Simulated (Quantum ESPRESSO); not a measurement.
# MgS (Niningerite) under uniaxial strain along [110]

How do the gap, the valleys and the masses of MgS (Niningerite) change under stress along [110]? The cell was relaxed beforehand at this level; its volume lies 4.3 % under that of the starting entry.

Calculated with Quantum ESPRESSO 7.5; DFT LDA, scalar-relativistic, plane waves, GBRV ultrasoft pseudopotentials.

Most raw output is cut from this account.

## 1. The structure

It takes space group Fm-3m (No. 225, cubic). The conventional cell has a = 5.128 Å, b = 5.128 Å, c = 5.128 Å, α = 90.00°, β = 90.00°, γ = 90.00°. Nearest to Mg lie 6 S at 2.56 Å. Nearest to S lie 6 Mg at 2.56 Å. Farther neighbours and most contacts between anions are not listed.

## 2. Ground state

The ground state of the cell from which the strained cells are made.

Contents of scf.in:

```
 &control
    calculation='scf',
    prefix='x',
    outdir='./tmp',
    pseudo_dir='./pseudo',
    tprnfor=.true.,
    tstress=.true.,
 /
 &system
    ibrav=0,
    nat=2,
    ntyp=2,
    ecutwfc=45.0,
    ecutrho=270.0,
    occupations='fixed',
    nbnd=10,
 /
 &electrons
    conv_thr=1.0d-12,
    mixing_beta=0.7,
    electron_maxstep=100,
 /
ATOMIC_SPECIES
 Mg     24.3050  Mg.upf
 S      32.0600  S.upf
CELL_PARAMETERS angstrom
     0.000000000    2.564087298    2.564087298
     2.564087298    0.000000000    2.564087298
     2.564087298    2.564087298    0.000000000
ATOMIC_POSITIONS crystal
 Mg     0.000000000   0.000000000   0.000000000
 S      0.500000000   0.500000000   0.500000000
K_POINTS automatic
 6 6 6 0 0 0
```

The run is started by

```
$ OMP_NUM_THREADS=1 mpirun -n 4 pw.x -nk 4 -in scf.in > scf.out
```

Elapsed: 4.6 s, on 4 MPI ranks of Arm Neoverse N1, shared host; peak memory 0.08 GiB; 18 s of CPU time.

A gap read on the k-mesh alone can miss the band edges.

This step gave:

```yaml
free_energy: -2032.3623 eV
energy_per_atom: -1016.1811 eV
volume_per_atom: 16.86 Å³
pressure: 0.007000 GPa
gap_on_the_ground_state_mesh: 2.648 eV
```

At this level the gap is 2.65 eV on the k-mesh of the self-consistent run, which can miss the band edges.

## 3. Cell, strain +0 %

The unstrained member of the series.

Changes to scf.in since step 2:

```diff
@@ -14,7 +14,8 @@
     ecutrho=270.0,
-    occupations='fixed',
-    nbnd=10,
+    occupations='smearing',
+    smearing='gaussian',
+    degauss=0.001,
  /
  &electrons
-    conv_thr=1.0d-12,
+    conv_thr=1.0d-10,
     mixing_beta=0.7,
```

The job ended after 4 s (4 MPI ranks; peak memory 0.08 GiB; 16 s of CPU time).

The pressure is 0.01 GPa.

The run ends at a pressure of 0.01 GPa.

## 4. Band edges, strain +0 %

The curvature is taken from levels at small steps around each extremum, in 13 directions and at two step lengths.

Contents of bands.in:

```
 &control
  verbosity = 'high'
    calculation='bands',
    prefix='x',
    outdir='./tmp',
    pseudo_dir='./pseudo',
 /
 &system
  nbnd = 16
    ibrav=0,
    nat=2,
    ntyp=2,
    ecutwfc=45.0,
    ecutrho=270.0,
    occupations='smearing',
    smearing='gaussian',
    degauss=0.001,
 /
 &electrons
  diago_full_acc = .true.
  diago_thr_init = 1.0d-9
    conv_thr=1.0d-10,
    mixing_beta=0.7,
    electron_maxstep=100,
 /
ATOMIC_SPECIES
 Mg     24.3050  Mg.upf
 S      32.0600  S.upf
CELL_PARAMETERS angstrom
     0.000000000    2.564087298    2.564087298
     2.564087298    0.000000000    2.564087298
     2.564087298    2.564087298    0.000000000
ATOMIC_POSITIONS crystal
 Mg     0.000000000   0.000000000   0.000000000
 S      0.500000000   0.500000000   0.500000000
K_POINTS crystal
 106
   0.000000000 -0.500000000 -0.500000000 1
   0.000000000 -0.483676513 -0.483676513 1
   0.016323487 -0.500000000 -0.483676513 1
   0.016323487 -0.483676513 -0.500000000 1
   0.011542448 -0.488457552 -0.476915104 1
  -0.011542448 -0.488457552 -0.500000000 1
   0.011542448 -0.476915104 -0.488457552 1
  -0.011542448 -0.500000000 -0.488457552 1
      [... 98 more points cut here ...]
```

The run is started by

```
$ OMP_NUM_THREADS=1 mpirun -n 4 pw.x -nk 4 -in bands.in > bands.out
```

The job ended after 13 s (4 MPI ranks; peak memory 0.08 GiB; 53 s of CPU time).

Principal masses from central differences at 0.008 and 0.03 1/Å; none where several bands meet, where no mass tensor could be fitted or where the gap at the point is too small for a parabola; 0.04 and 0.08 1/Å away from Γ, extrapolated to zero step, since the plane-wave count jumps with k. Band extrema:

| band | point | k1 | k2 | k3 | valleys in the zone | degeneracy | E - E_VBM (eV) | direct gap there (eV) | m1 (m_e) | m2 (m_e) | m3 (m_e) | DOS mass of one valley (m_e) | conductivity mass (m_e) | non-parabolicity (1/eV) |
| --- | --- | --- | --- | --- | --- | --- | --- | --- | --- | --- | --- | --- | --- | --- |
| conduction | X | 0 | 0.5 | 0.5 | 3 | 1 | 2.648 | 4.451 | 0.284 | 0.284 | 0.529 | 0.35 | 0.336 | - |
| valence | Γ | 0 | 0 | 0 | 1 | 3 | 0 | 3.828 | - | - | - | - | - | - |

The gap is 2.648 eV. Spin–orbit coupling, left out, would remix the top valence bands.

## 5. Cell, strain -0.5 %

The strain along the axis is imposed. The two axes across it are adjusted in a few runs until their stresses vanish, with the ions relaxed where symmetry leaves them free; the last run is shown.

The cell differs from the one that the last finished run ended in (c 3.626 → 3.608 Å; other edges change by under 0.2 %).

Changes to scf.in since step 3:

```diff
@@ -27,5 +27,5 @@
 CELL_PARAMETERS angstrom
-     0.000000000    2.564087298    2.564087298
-     2.564087298    0.000000000    2.564087298
-     2.564087298    2.564087298    0.000000000
+    -0.007991604    2.559258466    2.566741195
+     2.559258466   -0.007991604    2.566741195
+     2.551266862    2.551266862    0.000000000
 ATOMIC_POSITIONS crystal
```

The run is started by

```
$ OMP_NUM_THREADS=1 mpirun -n 4 pw.x -nk 4 -in scf.in > scf.out
```

Wall time 7.2 s (4 MPI ranks); peak memory 0.21 GiB; 28 s of CPU time.

With a free strain of +0.12 % and +0.10 %, built into this cell, the stress on the free axes is gone.

## 6. Band edges, strain -0.5 %

Contents of bands.in:

```
 &control
  verbosity = 'high'
    calculation='bands',
    prefix='x',
    outdir='./tmp',
    pseudo_dir='./pseudo',
 /
 &system
  nbnd = 16
    ibrav=0,
    nat=2,
    ntyp=2,
    ecutwfc=45.0,
    ecutrho=270.0,
    occupations='smearing',
    smearing='gaussian',
    degauss=0.001,
 /
 &electrons
  diago_full_acc = .true.
  diago_thr_init = 1.0d-9
    conv_thr=1.0d-10,
    mixing_beta=0.7,
    electron_maxstep=100,
 /
ATOMIC_SPECIES
 Mg     24.3050  Mg.upf
 S      32.0600  S.upf
CELL_PARAMETERS angstrom
    -0.007991604    2.559258466    2.566741195
     2.559258466   -0.007991604    2.566741195
     2.551266862    2.551266862    0.000000000
ATOMIC_POSITIONS crystal
 Mg     0.000000000   0.000000000   0.000000000
 S      0.500000000   0.500000000   0.500000000
K_POINTS crystal
 159
   0.000000000  0.500000000  0.500000000 1
  -0.000050876  0.516292745  0.516241869 1
   0.016292745  0.499949124  0.516241869 1
   0.016340382  0.516340382  0.500000000 1
   0.011484736  0.511484736  0.522969472 1
  -0.011556686  0.511556686  0.500000000 1
   0.011518420  0.523075106  0.511484736 1
  -0.011590370  0.499966316  0.511484736 1
      [... 151 more points cut here ...]
```

The run is started by

```
$ OMP_NUM_THREADS=1 mpirun -n 4 pw.x -nk 4 -in bands.in > bands.out
```

Wall time 18 s (4 MPI ranks); peak memory 0.21 GiB; 72 s of CPU time.

Principal masses from central differences at 0.008 and 0.03 1/Å; none where several bands meet, where no mass tensor could be fitted or where the gap at the point is too small for a parabola; 0.04 and 0.08 1/Å away from Γ, extrapolated to zero step, since the plane-wave count jumps with k; none for the valence maximum, since another band lies close below it and the curvature changes within a few kT or between the two step lengths. Band extrema:

| band | point | k1 | k2 | k3 | valleys in the zone | degeneracy | E - E_VBM (eV) | direct gap there (eV) | m1 (m_e) | m2 (m_e) | m3 (m_e) | DOS mass of one valley (m_e) | conductivity mass (m_e) | non-parabolicity (1/eV) |
| --- | --- | --- | --- | --- | --- | --- | --- | --- | --- | --- | --- | --- | --- | --- |
| conduction | X | 0 | 0.5 | 0.5 | 2 | 1 | 2.622 | 4.449 | 0.285 | 0.285 | 0.528 | 0.35 | 0.337 | - |
| conduction | X | 0.5 | 0.5 | 0 | 1 | 1 | 2.637 | 4.421 | 0.269 | 0.299 | 0.533 | 0.35 | 0.336 | - |
| valence | Γ | 0 | 0 | 0 | 1 | 1 | 0 | 3.823 | - | - | - | - | - | - |

The gap is 2.622 eV, -26 meV against the first member of the series.

## 7. Cell, strain +0.5 %

The cell differs from the one that the last finished run ended in (c 3.608 → 3.644 Å, α 60.2 → 59.9°, β 60.2 → 59.9°, γ 60.1 → 59.9°; other edges change by under 0.2 %).

Changes to scf.in since step 5:

```diff
@@ -27,5 +27,5 @@
 CELL_PARAMETERS angstrom
-    -0.007991604    2.559258466    2.566741195
-     2.559258466   -0.007991604    2.566741195
-     2.551266862    2.551266862    0.000000000
+     0.007862766    2.569044968    2.561642795
+     2.569044968    0.007862766    2.561642795
+     2.576907734    2.576907734    0.000000000
 ATOMIC_POSITIONS crystal
```

The run is started by

```
$ OMP_NUM_THREADS=1 mpirun -n 4 pw.x -nk 4 -in scf.in > scf.out
```

It took 7.2 s on 4 MPI ranks; peak memory 0.21 GiB.

With a free strain of -0.11 % and -0.10 %, built into this cell, the stress on the free axes is gone.

## 8. Band edges, strain +0.5 %

Contents of bands.in:

```
 &control
  verbosity = 'high'
    calculation='bands',
    prefix='x',
    outdir='./tmp',
    pseudo_dir='./pseudo',
 /
 &system
  nbnd = 16
    ibrav=0,
    nat=2,
    ntyp=2,
    ecutwfc=45.0,
    ecutrho=270.0,
    occupations='smearing',
    smearing='gaussian',
    degauss=0.001,
 /
 &electrons
  diago_full_acc = .true.
  diago_thr_init = 1.0d-9
    conv_thr=1.0d-10,
    mixing_beta=0.7,
    electron_maxstep=100,
 /
ATOMIC_SPECIES
 Mg     24.3050  Mg.upf
 S      32.0600  S.upf
CELL_PARAMETERS angstrom
     0.007862766    2.569044968    2.561642795
     2.569044968    0.007862766    2.561642795
     2.576907734    2.576907734    0.000000000
ATOMIC_POSITIONS crystal
 Mg     0.000000000   0.000000000   0.000000000
 S      0.500000000   0.500000000   0.500000000
K_POINTS crystal
 159
   0.000000000  0.500000000  0.500000000 1
   0.000050056  0.516355048  0.516405104 1
   0.016355048  0.500050056  0.516405104 1
   0.016307925  0.516307925  0.500000000 1
   0.011600160  0.511600160  0.523200321 1
  -0.011529371  0.511529371  0.500000000 1
   0.011566839  0.523096210  0.511600160 1
  -0.011496049  0.500033321  0.511600160 1
      [... 151 more points cut here ...]
```

The run is started by

```
$ OMP_NUM_THREADS=1 mpirun -n 4 pw.x -nk 4 -in bands.in > bands.out
```

The job ended after 19 s (4 MPI ranks; peak memory 0.21 GiB).

Principal masses from central differences at 0.008 and 0.03 1/Å; none where several bands meet, where no mass tensor could be fitted or where the gap at the point is too small for a parabola; 0.04 and 0.08 1/Å away from Γ, extrapolated to zero step, since the plane-wave count jumps with k; none for the valence maximum, since another band lies close below it and the curvature changes within a few kT or between the two step lengths. Band extrema:

| band | point | k1 | k2 | k3 | valleys in the zone | degeneracy | E - E_VBM (eV) | direct gap there (eV) | m1 (m_e) | m2 (m_e) | m3 (m_e) | DOS mass of one valley (m_e) | conductivity mass (m_e) | non-parabolicity (1/eV) |
| --- | --- | --- | --- | --- | --- | --- | --- | --- | --- | --- | --- | --- | --- | --- |
| conduction | X | 0 | 0.5 | 0.5 | 2 | 1 | 2.614 | 4.427 | 0.284 | 0.284 | 0.53 | 0.35 | 0.336 | - |
| conduction | X | 0.5 | 0.5 | 0 | 1 | 1 | 2.596 | 4.394 | 0.272 | 0.3 | 0.525 | 0.35 | 0.337 | - |
| valence | Γ | 0 | 0 | 0 | 1 | 1 | 0 | 3.769 | - | - | - | - | - | - |

The gap is 2.596 eV, -52 meV against the first member of the series.

## 9. Cell, strain -1 %

The cell differs from the one that the last finished run ended in (c 3.644 → 3.590 Å, α 59.9 → 60.3°, β 59.9 → 60.3°, γ 59.9 → 60.2°; other edges change by under 0.2 %).

Changes to scf.in since step 7:

```diff
@@ -27,5 +27,5 @@
 CELL_PARAMETERS angstrom
-     0.007862766    2.569044968    2.561642795
-     2.569044968    0.007862766    2.561642795
-     2.576907734    2.576907734    0.000000000
+    -0.015983112    2.554429537    2.569223130
+     2.554429537   -0.015983112    2.569223130
+     2.538446425    2.538446425    0.000000000
 ATOMIC_POSITIONS crystal
```

The run is started by

```
$ OMP_NUM_THREADS=1 mpirun -n 4 pw.x -nk 4 -in scf.in > scf.out
```

Elapsed: 7 s, on 4 MPI ranks; peak memory 0.21 GiB.

With a free strain of +0.25 % and +0.20 %, built into this cell, the stress on the free axes is gone.

## 10. Band edges, strain -1 %

Contents of bands.in:

```
 &control
  verbosity = 'high'
    calculation='bands',
    prefix='x',
    outdir='./tmp',
    pseudo_dir='./pseudo',
 /
 &system
  nbnd = 16
    ibrav=0,
    nat=2,
    ntyp=2,
    ecutwfc=45.0,
    ecutrho=270.0,
    occupations='smearing',
    smearing='gaussian',
    degauss=0.001,
 /
 &electrons
  diago_full_acc = .true.
  diago_thr_init = 1.0d-9
    conv_thr=1.0d-10,
    mixing_beta=0.7,
    electron_maxstep=100,
 /
ATOMIC_SPECIES
 Mg     24.3050  Mg.upf
 S      32.0600  S.upf
CELL_PARAMETERS angstrom
    -0.015983112    2.554429537    2.569223130
     2.554429537   -0.015983112    2.569223130
     2.538446425    2.538446425    0.000000000
ATOMIC_POSITIONS crystal
 Mg     0.000000000   0.000000000   0.000000000
 S      0.500000000   0.500000000   0.500000000
K_POINTS crystal
 159
   0.000000000  0.500000000  0.500000000 1
  -0.000101752  0.516262004  0.516160252 1
   0.016262004  0.499898248  0.516160252 1
   0.016356182  0.516356182  0.500000000 1
   0.011427024  0.511427024  0.522854047 1
  -0.011570922  0.511570922  0.500000000 1
   0.011493618  0.523064540  0.511427024 1
  -0.011637517  0.499933405  0.511427024 1
      [... 151 more points cut here ...]
```

The run is started by

```
$ OMP_NUM_THREADS=1 mpirun -n 4 pw.x -nk 4 -in bands.in > bands.out
```

The job ended after 18 s (4 MPI ranks; peak memory 0.21 GiB; 70 s of CPU time).

Principal masses from central differences at 0.008 and 0.03 1/Å; none where several bands meet, where no mass tensor could be fitted or where the gap at the point is too small for a parabola; 0.04 and 0.08 1/Å away from Γ, extrapolated to zero step, since the plane-wave count jumps with k; none for the valence maximum, since another band lies close below it and the curvature changes within a few kT or between the two step lengths. Band extrema:

| band | point | k1 | k2 | k3 | valleys in the zone | degeneracy | E - E_VBM (eV) | direct gap there (eV) | m1 (m_e) | m2 (m_e) | m3 (m_e) | DOS mass of one valley (m_e) | conductivity mass (m_e) | non-parabolicity (1/eV) |
| --- | --- | --- | --- | --- | --- | --- | --- | --- | --- | --- | --- | --- | --- | --- |
| conduction | X | 0 | 0.5 | 0.5 | 2 | 1 | 2.595 | 4.448 | 0.285 | 0.286 | 0.527 | 0.35 | 0.337 | - |
| conduction | X | 0.5 | 0.5 | 0 | 1 | 1 | 2.621 | 4.387 | 0.255 | 0.317 | 0.537 | 0.352 | 0.336 | - |
| valence | Γ | 0 | 0 | 0 | 1 | 1 | 0 | 3.817 | - | - | - | - | - | - |

The gap is 2.595 eV, -52 meV against the first member of the series.

## 11. Cell, strain +1 %

The cell differs from the one that the last finished run ended in (c 3.590 → 3.662 Å, α 60.3 → 59.7°, β 60.3 → 59.7°, γ 60.2 → 59.8°; other edges change by under 0.2 %).

Changes to scf.in since step 9:

```diff
@@ -27,5 +27,5 @@
 CELL_PARAMETERS angstrom
-    -0.015983112    2.554429537    2.569223130
-     2.554429537   -0.015983112    2.569223130
-     2.538446425    2.538446425    0.000000000
+     0.015717123    2.574011048    2.558974658
+     2.574011048    0.015717123    2.558974658
+     2.589728171    2.589728171    0.000000000
 ATOMIC_POSITIONS crystal
```

The run is started by

```
$ OMP_NUM_THREADS=1 mpirun -n 4 pw.x -nk 4 -in scf.in > scf.out
```

It took 7.7 s on 4 MPI ranks; peak memory 0.21 GiB; 30 s of CPU time.

With a free strain of -0.23 % and -0.20 %, built into this cell, the stress on the free axes is gone.

## 12. Band edges, strain +1 %

Contents of bands.in:

```
 &control
  verbosity = 'high'
    calculation='bands',
    prefix='x',
    outdir='./tmp',
    pseudo_dir='./pseudo',
 /
 &system
  nbnd = 16
    ibrav=0,
    nat=2,
    ntyp=2,
    ecutwfc=45.0,
    ecutrho=270.0,
    occupations='smearing',
    smearing='gaussian',
    degauss=0.001,
 /
 &electrons
  diago_full_acc = .true.
  diago_thr_init = 1.0d-9
    conv_thr=1.0d-10,
    mixing_beta=0.7,
    electron_maxstep=100,
 /
ATOMIC_SPECIES
 Mg     24.3050  Mg.upf
 S      32.0600  S.upf
CELL_PARAMETERS angstrom
     0.015717123    2.574011048    2.558974658
     2.574011048    0.015717123    2.558974658
     2.589728171    2.589728171    0.000000000
ATOMIC_POSITIONS crystal
 Mg     0.000000000   0.000000000   0.000000000
 S      0.500000000   0.500000000   0.500000000
K_POINTS crystal
 159
   0.000000000  0.500000000  0.500000000 1
   0.000100058  0.516386663  0.516486722 1
   0.016386663  0.500100058  0.516486722 1
   0.016290939  0.516290939  0.500000000 1
   0.011657873  0.511657873  0.523315745 1
  -0.011516369  0.511516369  0.500000000 1
   0.011590185  0.523106554  0.511657873 1
  -0.011448681  0.500067688  0.511657873 1
      [... 151 more points cut here ...]
```

The run is started by

```
$ OMP_NUM_THREADS=1 mpirun -n 4 pw.x -nk 4 -in bands.in > bands.out
```

It took 19 s on 4 MPI ranks; peak memory 0.21 GiB; 74 s of CPU time.

Principal masses from central differences at 0.008 and 0.03 1/Å; none where several bands meet, where no mass tensor could be fitted or where the gap at the point is too small for a parabola; 0.04 and 0.08 1/Å away from Γ, extrapolated to zero step, since the plane-wave count jumps with k. Band extrema:

| band | point | k1 | k2 | k3 | valleys in the zone | degeneracy | E - E_VBM (eV) | direct gap there (eV) | m1 (m_e) | m2 (m_e) | m3 (m_e) | DOS mass of one valley (m_e) | conductivity mass (m_e) | non-parabolicity (1/eV) |
| --- | --- | --- | --- | --- | --- | --- | --- | --- | --- | --- | --- | --- | --- | --- |
| conduction | X | 0 | 0.5 | 0.5 | 2 | 1 | 2.581 | 4.402 | 0.283 | 0.284 | 0.531 | 0.349 | 0.335 | - |
| conduction | X | 0.5 | 0.5 | 0 | 1 | 1 | 2.542 | 4.336 | 0.261 | 0.317 | 0.522 | 0.351 | 0.337 | - |
| valence | Γ | 0 | 0 | 0 | 1 | 1 | 0 | 3.711 | 0.197 | 0.907 | 7.11 | 1.08 | 0.474 | - |

The gap is 2.542 eV, -106 meV against the first member of the series.

## 13. Cell, strain -1.5 %

The cell differs from the one that the last finished run ended in (a 3.630 → 3.621 Å, b 3.630 → 3.621 Å, c 3.662 → 3.572 Å, α 59.7 → 60.5°, β 59.7 → 60.5°, γ 59.8 → 60.3°).

Changes to scf.in since step 11:

```diff
@@ -27,5 +27,5 @@
 CELL_PARAMETERS angstrom
-     0.015717123    2.574011048    2.558974658
-     2.574011048    0.015717123    2.558974658
-     2.589728171    2.589728171    0.000000000
+    -0.024037868    2.549663857    2.571622765
+     2.549663857   -0.024037868    2.571622765
+     2.525625989    2.525625989    0.000000000
 ATOMIC_POSITIONS crystal
```

The run is started by

```
$ OMP_NUM_THREADS=1 mpirun -n 4 pw.x -nk 4 -in scf.in > scf.out
```

Wall time 7.2 s (4 MPI ranks); peak memory 0.21 GiB; 28 s of CPU time.

With a free strain of +0.38 % and +0.29 %, built into this cell, the stress on the free axes is gone.

## 14. Band edges, strain -1.5 %

Contents of bands.in:

```
 &control
  verbosity = 'high'
    calculation='bands',
    prefix='x',
    outdir='./tmp',
    pseudo_dir='./pseudo',
 /
 &system
  nbnd = 16
    ibrav=0,
    nat=2,
    ntyp=2,
    ecutwfc=45.0,
    ecutrho=270.0,
    occupations='smearing',
    smearing='gaussian',
    degauss=0.001,
 /
 &electrons
  diago_full_acc = .true.
  diago_thr_init = 1.0d-9
    conv_thr=1.0d-10,
    mixing_beta=0.7,
    electron_maxstep=100,
 /
ATOMIC_SPECIES
 Mg     24.3050  Mg.upf
 S      32.0600  S.upf
CELL_PARAMETERS angstrom
    -0.024037868    2.549663857    2.571622765
     2.549663857   -0.024037868    2.571622765
     2.525625989    2.525625989    0.000000000
ATOMIC_POSITIONS crystal
 Mg     0.000000000   0.000000000   0.000000000
 S      0.500000000   0.500000000   0.500000000
K_POINTS crystal
 159
   0.000000000  0.500000000  0.500000000 1
  -0.000153030  0.516231664  0.516078634 1
   0.016231664  0.499846970  0.516078634 1
   0.016371459  0.516371459  0.500000000 1
   0.011369311  0.511369311  0.522738623 1
  -0.011585728  0.511585728  0.500000000 1
   0.011468161  0.523053890  0.511369311 1
  -0.011684578  0.499901150  0.511369311 1
      [... 151 more points cut here ...]
```

The run is started by

```
$ OMP_NUM_THREADS=1 mpirun -n 4 pw.x -nk 4 -in bands.in > bands.out
```

Run time: 17 s. Hardware: 4 MPI ranks; peak memory 0.21 GiB; 69 s of CPU time.

Principal masses from central differences at 0.008 and 0.03 1/Å; none where several bands meet, where no mass tensor could be fitted or where the gap at the point is too small for a parabola; 0.04 and 0.08 1/Å away from Γ, extrapolated to zero step, since the plane-wave count jumps with k. Band extrema:

| band | point | k1 | k2 | k3 | valleys in the zone | degeneracy | E - E_VBM (eV) | direct gap there (eV) | m1 (m_e) | m2 (m_e) | m3 (m_e) | DOS mass of one valley (m_e) | conductivity mass (m_e) | non-parabolicity (1/eV) |
| --- | --- | --- | --- | --- | --- | --- | --- | --- | --- | --- | --- | --- | --- | --- |
| conduction | X | 0 | 0.5 | 0.5 | 2 | 1 | 2.568 | 4.447 | 0.286 | 0.286 | 0.526 | 0.35 | 0.337 | - |
| conduction | X | 0.5 | 0.5 | 0 | 1 | 1 | 2.6 | 4.348 | 0.243 | 0.337 | 0.541 | 0.354 | 0.336 | - |
| valence | Γ | 0 | 0 | 0 | 1 | 1 | 0 | 3.809 | 0.197 | 0.933 | 7.66 | 1.12 | 0.477 | - |

The gap is 2.568 eV, -80 meV against the first member of the series.

(Part 1 of 2 ends here.)

[Launcher and loader lines and one remark on files are left out of these logs.]

[Logs are printed without paths, hosts, clocks, repeated set-up lines and the standing remarks that a program may print on its own settings, such as how far it seeks lower states.]

[Hosts, paths, dates, database ids (printed as entryN), source tags and the programs' standing remarks are cut or masked in the printed files.]
